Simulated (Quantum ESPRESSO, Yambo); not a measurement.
# WSe2 (P6_3/mmc): Bethe-Salpeter spectra with Yambo, part 2 of 2

Wanted: excitons and ε₂ of WSe2 (P6_3/mmc).

Quantum ESPRESSO 7.5 and Yambo 5.3.0; PBE and many-body steps on it, plane waves. Known limits of the many-body steps: not at the basis limit; no spin-orbit coupling in some runs; coarse k mesh; bindings not settled in the k mesh.

So far. Step 4 (Screening and self-energy, 3×3×1 mesh, 159 bands …): The gap on the mesh goes from 1.33 eV to 1.89 eV, a correction of +0.56 eV. Step 5 (Empty states on the mesh, 3×3×1 mesh, 180 bands): On this mesh the gap is 1.205 eV.

The database entry behind the starting cell differs from later determinations by our own check (a about 0.2 % long), so it need not match the best structure at ambient conditions.

## 7. Excitons

Light makes an electron and a hole together. The Bethe-Salpeter equation adds their screened attraction and their exchange, in a window of bands around the gap.

This step: Bethe-Salpeter equation on PBE with a scissors shift with spin-orbit coupling, plane waves, norm-conserving pseudopotentials.

Contents of bse3.in:

```
optics
bss
bse
em1s
dipoles
rim_cut
RandQpts= 1000000
RandGvec= 1 RL
Chimod= "HARTREE"
BSKmod= "SEX"
BSEmod= "resonant"
BSSmod= "d"
BSENGexx= 20 Ry
BSENGBlk= 4 Ry
% BSEQptR
 1 | 1 |
%
% BSEBands
 119 | 132 |
%
% BEnRange
 0 | 4 | eV
%
% BDmRange
 0.1 | 0.1 | eV
%
BEnSteps= 81
% BLongDir
 1 | 0 | 0 |
%
% BndsRnXs
 89 | 180 |
%
NGsBlkXs= 4 Ry
% LongDrXs
 1 | 1 | 1 |
%
% KfnQP_E
 0.612 | 1.0 | 1.0 |
%
WRbsWF
FFTGvecs= 47 Ry
```

Run with:

```
$ OMP_NUM_THREADS=4 mpirun -n 2 yambo -F bse3.in -J bse3 -C bse3 > bse3.log
```

Log:

```text
 Yambo, version 5.3.0

 [02] CORE Variables Setup
 =========================

  [... cell, symmetries and grids as in the set-up ...]

  [02.05] Energies & Occupations
  ==============================

  [X] === General ===
  [X] Electronic Temperature                        :  0.000000  0.000000 [eV K]
  [X] Bosonic    Temperature                        :  0.000000  0.000000 [eV K]
  [X] Finite Temperature mode                       : no
  [X] El. density                                   :  0.10199E+25 [cm-3]
  [X] Fermi Level                                   :  14.04336 [eV]

  [X] === Gaps and Widths ===
  [X] Conduction Band Min                           :  1.204528 [eV]
  [X] Valence Band Max                              :  0.000000 [eV]
  [X] Filled Bands                                  :  124
  [X] Empty Bands                                   :  125  180
  [X] Direct Gap                                    :  1.312105 [eV]
  [X] Direct Gap localized at k                     :  3
  [X] Indirect Gap                                  :  1.204528 [eV]
  [X] Indirect Gap between kpts                     :  1  3
  [X] Last valence band width                       :  1.354611 [eV]
  [X] 1st conduction band width                     :  1.203954 [eV]

 [03] Transferred momenta grid and indexing
 ==========================================

 [BZ sampling] Q-grid is User defined and/or read from the database

 IBZ Q-points                                      :  3
 BZ  Q-points                                      :   9

 K/Q-points units:
 rlu = crystal or reduced units; cc = cartesian coordinates; iku = interal k-units

 Q [1]          [rlu]:  0.000000  0.000000  0.000000
 Q [2]          [rlu]: -0.24284E-17  0.33333       0.0000
 Q [3]          [rlu]:  0.333333  0.333333  0.000000

  [03.01] X + BSE indexes
  =======================

   [03.01.01] Sigma indexes
   ========================

 [04] Coloumb potential Random Integration (RIM)
 ===============================================

  [04.01] RIM initialization
  ==========================

  * Diagonal components only detected *

  8 x (sBL volume)        :  0.268737 [a.u.]
  sBZ random points       :  1000000
  Points outside the sBZ  :   7993074
  RL volume               :  0.302330 [a.u.]
  Integrated volume       :  0.302592 [a.u.]

  [04.02] RIM integrals
  =====================

  Gamma point sphere radius             :  0.117056 [a.u.]
  Points outside the sphere             :   799766
  [Int_sBZ(q=0) 1/q^2]*(Vol_sBZ)^(-1/3) =:  7.607998
                                 should be <:  7.795600

  Summary of Coulomb integrals for non-metallic bands |Q|[au] RIM/Bare

  Q [1] 0.100000E-4 0.975935 * Q [2] 0.388985 1.109779
  Q [3] 0.673742 1.036777

 [05] External/Internal QP corrections
 =====================================

 [QP_apply] Action to be applied: USER defined scissor

  [05.01]  QP corrections report
  ==============================

  [K+QP] === General ===
  [K+QP] Electronic Temperature                     :  0.000000  0.000000 [eV K]
  [K+QP] Bosonic    Temperature                     :  0.000000  0.000000 [eV K]
  [K+QP] Finite Temperature mode                    : no
  [K+QP] El. density                                :  0.10199E+25 [cm-3]
  [K+QP] Fermi Level                                :  0.000000 [eV]

  [K+QP] === Gaps and Widths ===
  [K+QP] Conduction Band Min                        :  1.816528 [eV]
  [K+QP] Valence Band Max                           :  0.000000 [eV]
  [K+QP] Filled Bands                               :  124
  [K+QP] Empty Bands                                :  125  180
  [K+QP] Direct Gap                                 :  1.924105 [eV]
  [K+QP] Direct Gap localized at k                  :  3
  [K+QP] Indirect Gap                               :  1.816528 [eV]
  [K+QP] Indirect Gap between kpts                  :  1  3
  [K+QP] Last valence band width                    :  1.354611 [eV]
[...]

 [11] Game Over & Game summary
```

This step gave:

| Item | Value |
| --- | --- |
| transitions in the window | 432 |
| direct gap of the transition levels | 1.924 eV |
| lowest state | 1.429 eV |
| first strong exciton (over a fiftieth of the strongest listed) | 1.540 eV |
| binding of the lowest state below the direct gap | 0.4953 eV |
| Coulomb term of one mesh cell | 0.2342 eV |

The lowest state lies at 1.429 eV, 0.495 eV under the direct gap.

Lines within 3 meV are set at the lowest of them, and the highest group, which the list may cut short, is left out. Lines of the exciton spectrum (strongest = 100):

```tsv
position (eV)	lines merged	strength, relative
1.429	2	0.0
1.437	1	0.0
1.449	1	0.0
1.540	4	100
1.857	8	74
2.104	4	43
```

The ε₂ has structure finer than the step of the table below, so its rows give means over 0.2 eV, whole bins alone (the curve runs from 0 to 4 eV). Peaks (eV: height): BSE 1.55: 42.5, 1.85: 35.2, 3.05: 13.4, 3.55: 19.8; no electron-hole interaction 2.00: 58.0, 2.45: 32.3.

Field along x; broadening 0.1 eV; transition window only. Limits: finite bands, cutoff and mesh; coarse k mesh. ε₂ against photon energy; means over each step:

```tsv
photon energy (eV)	BSE	no electron-hole interaction
0.2	0.431	0.292
0.4	0.565	0.360
0.6	0.780	0.457
0.8	1.17	0.602
1.0	1.99	0.836
1.2	4.39	1.25
1.4	17.6	2.14
1.6	32.3	4.66
1.8	28.1	17.7
2.0	22.6	46.6
2.2	13.8	16.9
2.4	4.33	25.1
2.6	2.97	13.0
2.8	3.94	4.26
3.0	10.5	4.16
3.2	11.0	9.28
3.4	10.1	7.12
3.6	17.1	4.80
3.8	11.2	9.39
```

## 8. Spectrum in a wider window

Contents of bse4.in:

```
optics
bss
bse
em1s
dipoles
rim_cut
RandQpts= 1000000
RandGvec= 1 RL
Chimod= "HARTREE"
BSKmod= "SEX"
BSEmod= "resonant"
BSSmod= "h"
BSENGexx= 20 Ry
BSENGBlk= 4 Ry
% BSEQptR
 1 | 1 |
%
% BSEBands
 101 | 144 |
%
% BEnRange
 0 | 7 | eV
%
% BDmRange
 0.1 | 0.1 | eV
%
BEnSteps= 141
% BLongDir
 1 | 0 | 0 |
%
% BndsRnXs
 89 | 180 |
%
NGsBlkXs= 4 Ry
% LongDrXs
 1 | 1 | 1 |
%
% KfnQP_E
 0.612 | 1.0 | 1.0 |
%
BSHayTrs= -0.02
FFTGvecs= 47 Ry
```

Run with:

```
$ OMP_NUM_THREADS=4 mpirun -n 2 yambo -F bse4.in -J bse4,bse3_W -C bse4 > bse4.log
```

Log:

```text
 Yambo, version 5.3.0

 [02] CORE Variables Setup
 =========================

  [... cell, symmetries and grids as in the set-up ...]

  [02.05] Energies & Occupations
  ==============================

  [X] === General ===
  [X] Electronic Temperature                        :  0.000000  0.000000 [eV K]
  [X] Bosonic    Temperature                        :  0.000000  0.000000 [eV K]
  [X] Finite Temperature mode                       : no
  [X] El. density                                   :  0.10199E+25 [cm-3]
  [X] Fermi Level                                   :  14.04336 [eV]

  [X] === Gaps and Widths ===
  [X] Conduction Band Min                           :  1.204528 [eV]
  [X] Valence Band Max                              :  0.000000 [eV]
  [X] Filled Bands                                  :  124
  [X] Empty Bands                                   :  125  180
  [X] Direct Gap                                    :  1.312105 [eV]
  [X] Direct Gap localized at k                     :  3
  [X] Indirect Gap                                  :  1.204528 [eV]
  [X] Indirect Gap between kpts                     :  1  3
  [X] Last valence band width                       :  1.354611 [eV]
  [X] 1st conduction band width                     :  1.203954 [eV]

 [03] Transferred momenta grid and indexing
 ==========================================

 IBZ Q-points                                      :  3
 BZ  Q-points                                      :   9

 K/Q-points units:
 rlu = crystal or reduced units; cc = cartesian coordinates; iku = interal k-units

 Q [1]          [rlu]:  0.000000  0.000000  0.000000
 Q [2]          [rlu]: -0.24284E-17  0.33333       0.0000
 Q [3]          [rlu]:  0.333333  0.333333  0.000000

 [04] Coloumb potential Random Integration (RIM)
[...]
[coarse-grid] Minimum Bare Gap        [ev]:  1.204528
  [coarse-grid] Minimum Gap Correction  [ev]:  0.612000

  Eqp @ K [1]
  -208.1849 -208.1849 -208.1849 -208.1849 -208.1848 -208.1848 -208.1848 -208.1848
  -151.6642 -151.6642 -151.6642 -151.6642 -151.6641 -151.6641 -151.6641 -151.6641
  -145.8059 -145.8059 -145.8059 -145.8059 -145.8058 -145.8058 -145.8058 -145.8058
[...]
[... 11 further rows ...]
[...]
14.58287  14.58287  15.88326  15.88329
  Eqp @ K [2]
[...]
[... 11 further rows ...]
[...]
15.80438  15.80439  15.88238  15.88243
  Eqp @ K [3]
[...]
-47.53869 -47.53869 -47.53796 -47.53796 -45.61778 -45.61778 -45.60681 -45.60681
     [... 11 further rows ...]
   13.56029  13.56029  13.71326  13.71326  14.26293  14.26293  14.98258  14.98258
   16.51017  16.51024  16.55558  16.55631

 [06] Dipoles
 ============

  [06.01] Setup: observables and procedures
  =========================================

  [WARNING] [r,Vnl^pseudo] included in position and velocity dipoles.

  [WARNING] In case H contains other non local terms, these are neglected

 [07] Static Dielectric Matrix
 =============================

    [08.01.05.02] Main kernel loop
    ==============================

    [08.01.05.03] Wave-Function Phases
    ==================================

    [BSE] WF phases found       :  26.64141 [o/o]

   [08.01.06] BSE solver(s) @q1
   ============================

   [08.01.07] Haydock Solver in the optics basis @q1 using the hermitian scheme
   ============================================================================

   Accuracy (requested)      : -0.020000 [o/o]

   [WARNING] [EPS_extend] Possible inaccuracy in the EPS prolungation

   [WARNING] [EPS_extend] Possible inaccuracy in the EPS prolungation

   [WARNING] [EPS_extend] Possible inaccuracy in the EPS prolungation

[...]
[WARNING] [EPS_extend] Possible inaccuracy in the EPS prolungation

   [WARNING] [EPS_extend] Possible inaccuracy in the EPS prolungation
   Iterations                :  157

 [11] Game Over & Game summary
```

This step gave:

```
transitions in the window           : 4320
direct gap of the transition levels : 1.924 eV
```

The ε₂ has structure finer than the step of the table below, so its rows give means over 0.2 eV, whole bins alone (the curve runs from 0 to 7 eV). Peaks (eV: height): BSE 1.55: 44.2, 1.85: 37.6, 3.85: 38.7, 6.10: 22.1; no electron-hole interaction 2.00: 58.1, 2.45: 32.5, 4.30: 34.8, 6.40: 19.9.

Field along x; broadening 0.1 eV; transition window only. Limits: finite bands, cutoff and mesh; coarse k mesh; exciton not shown settled in the k mesh. ε₂ against photon energy; means over each step:

```tsv
photon energy (eV)	BSE	no electron-hole interaction
0.2	0.514	0.338
0.4	0.663	0.409
0.6	0.901	0.510
0.8	1.32	0.660
1.0	2.22	0.900
1.2	4.87	1.33
1.4	19.6	2.22
1.6	33.5	4.75
1.8	30.1	17.7
2.0	23.7	46.8
2.2	14.2	17.1
2.4	4.77	25.2
2.6	3.69	13.2
2.8	5.87	4.50
3.0	13.8	4.47
3.2	12.9	9.75
3.4	14.7	8.12
3.6	31.1	6.20
3.8	33.9	12.9
4.0	26.0	23.7
4.2	11.8	30.9
4.4	8.78	29.1
4.6	7.43	14.6
4.8	6.46	7.08
5.0	4.51	5.50
5.2	3.17	7.29
5.4	3.50	5.22
5.6	6.30	4.35
5.8	9.37	5.37
6.0	14.6	10.5
6.2	18.0	11.0
6.4	7.96	18.6
6.6	5.20	9.68
6.8	4.42	6.08
```

## 9. The runs together

```tsv
run	mesh	transitions	broadening (eV)	direct gap (eV)	lowest state (eV)	binding (eV)	mesh cell's term (eV)	tallest peak (eV)	height
excitons	3×3×1	432	0.1	1.924	1.429	0.495	0.234	1.55	42.5
spectrum in a wider window	3×3×1	4320	0.1	1.924	-	-	-	1.55	44.2
```

## 10. Summary of results

| Item | Value |
| --- | --- |
| excitons | lowest state 1.429 eV |
| spectrum in a wider window | tallest peak 1.6 eV |

**Reading.** On the 3×3×1 mesh the lowest exciton lies at 1.429 eV, 0.495 eV below the direct gap; one cell of the mesh carries a screened Coulomb term of 0.23 eV by a cubic estimate, rough for this lattice, so this binding is not shown settled. That state is dark or weak; the first strong one lies at 1.540 eV. Bindings below are those of the lowest state. Spectrum in a wider window, against «excitons (3×3×1)»: the tallest peak stays (keys changed: BSEBands, BSSmod, BEnSteps, BEnRange, BSHayTrs and the band window). Lines within a few meV of each other can be one level split by numerical noise, or distinct levels. Screening is static and electronic alone, and only transitions inside the band window count. The 3×3×1 mesh is coarse for this cell, which bears on the long-range parts of exchange and screening.

[Paths, hosts, dates, memory and timing lines, banners, echoed tables and standing remarks are left out of the program output.]

[Logs are printed without paths, hosts, clocks, repeated set-up lines and the standing remarks that a program may print on its own settings, such as how far it seeks lower states.]

[Runs of the session that timed out or met a known fault of the program may be left out.]

[Hosts, paths, dates, database ids (printed as entryN), source tags and the programs' standing remarks are cut or masked in the printed files.]
